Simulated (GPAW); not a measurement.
An input for GPAW 26.7.0 (CsBr (Fm-3m)):

```python
import json
import numpy as np
from gpaw.mpi import world
from gpaw.response.g0w0 import G0W0

gw = G0W0('full.gpw',
    filename='gw',
    kpts=[0],
    bands=(6, 10),
    ecut=65,
    nbands=116,
    integrate_gamma='WS',
    ppa=True)
gw.calculate()
res = {mode: {k: v for k, v in r.items() if k != 'sigma_eskwn'}
       for mode, r in gw.all_results.items()}

if world.rank == 0:
    with open('result.json', 'w') as f:
        json.dump(res, f, default=lambda x: x.tolist())
```

```sh
mpirun -n 4 gpaw python run.py
```

The stored states that it reads are on a 4×4×4 mesh. It takes space group Fm-3m (No. 225, cubic). Conventional cell: a = 7.322 Å, b = 7.322 Å, c = 7.322 Å, α = 90.00°, β = 90.00°, γ = 90.00°. Cs has 6 Br at 3.66 Å nearest. Nearest to Br lie 6 Cs at 3.66 Å. Farther neighbours and most contacts between anions are not listed.

Question: How long will it take on 4 MPI ranks of Intel Xeon Platinum 8559C (Emerald Rapids), shared host, and how much memory?

It took 28 s; on shared hardware allow 14 s to 57 s. Peak host memory was 1.2 GiB.

The screening grows as filled bands × empty bands × pairs of k points, times the square of the screening basis for the matrix.

[Paths, hosts, dates, memory and timing lines, banners, echoed tables and standing remarks are left out of the program output.]

[Logs are printed without paths, hosts, clocks, repeated set-up lines and the standing remarks that a program may print on its own settings, such as how far it seeks lower states.]

[Runs of the session that timed out or met a known fault of the program may be left out.]

[Hosts, paths, dates, database ids (printed as entryN), source tags and the programs' standing remarks are cut or masked in the printed files.]
